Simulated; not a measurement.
In doubt: one-shot GW on d or f shells is unsure (in some of the runs), so the values of those runs are not to be relied on.

The crystal is Ag2S (P2_1/c).

```
Ag S
1.0
     4.23100    0.00000    0.00000
     0.00000    6.93000    0.00000
    -2.93022    0.00000    7.75526
Ag S
8 4
Direct
  0.45620 0.98310 0.69250
  0.54380 0.48310 0.80750
  0.54380 0.01690 0.30750
  0.45620 0.51690 0.19250
  0.85350 0.67870 0.56380
  0.14650 0.17870 0.93620
  0.14650 0.32130 0.43620
  0.85350 0.82130 0.06380
  0.23880 0.76200 0.86940
  0.76120 0.26200 0.63060
  0.76120 0.23800 0.13060
  0.23880 0.73800 0.36940
```

The cell and positions come from the Crystallography Open Database and are kept as given unless a step says otherwise. PAW set soft_2, made with PBE.

Gaps computed with an electronic-structure code without a self-energy: LDA 0.57 eV, LDA+SOC 0.57 eV and HSE06 1.28 eV. The mean ε∞ by LDA perturbation theory is 13.26.

Question: What gap should G0W0 on LDA give (4×2×2 mesh, 1045 empty bands, screening to 160 eV, default PAW files)?

About 0.95 eV: on its mesh the run moves the gap from 0.60 eV by +0.38 eV, and the mesh misses the edges by 0.03 eV. Among the scalar-relativistic levels given, HSE06 is nearest (+0.33 eV). One-shot corrections scale roughly with one over ε∞, here 0.08. Bands and cutoff are finite, so the gap is not at the basis limit. The miss can reach some tenths of an eV and take either sign; the mesh is an error of its own. The 4×2×2 mesh is coarse for this cell (its supercell is 14 Å along the shortest edge). The RPA ε∞ on it, from the LDA start, is 15.78, 16.85 and 23.84; such meshes misread the long-range screening, most where the gap is narrow. A d shell, filled or nearly so, lies near the gap. One-shot GW converges very slowly in bands there, not always from below, and on a semilocal start the gap tends to come out low; starts rich in exact exchange can overshoot instead. The many-body steps are scalar-relativistic: spin-orbit coupling is not in them.

Measured cost of this study's runs, whether or not they are used above (Ag2S, 12 atoms, cutoff 420 eV), all on 1 × NVIDIA H100 80GB HBM3 (shared by up to 6 runs) with 3 threads of AMD EPYC 7R13 (Zen 3), shared host:

| run | level | k-mesh | empty bands | screening cutoff | frequencies | wall time |
| --- | --- | --- | --- | --- | --- | --- |
| SCF and bands | LDA | 6×4×4 | – | – | – | 20 s |
| G0W0 | LDA | 4×2×2 | 1045 | 160 eV | contour deformation | 2.6 min |
| SCF and bands | HSE06 | 4×2×2 | – | – | – | 46 s |
| SCF and bands | LDA, spin-orbit | 6×4×4 | – | – | – | 23 s |
| dielectric response | LDA | 6×4×4 | – | – | – | 5.3 min |

[Paths, hosts, dates, memory and timing lines, banners, echoed tables and standing remarks are left out of the program output.]

[Logs are printed without paths, hosts, clocks, repeated set-up lines and the standing remarks that a program may print on its own settings, such as how far it seeks lower states.]

[Runs of the session that timed out or met a known fault of the program may be left out.]

[Cells called generated may have been cut or substituted from an entry of the Crystallography Open Database or the Materials Project.]

[Hosts, paths, dates, database ids (printed as entryN), source tags and the programs' standing remarks are cut or masked in the printed files.]
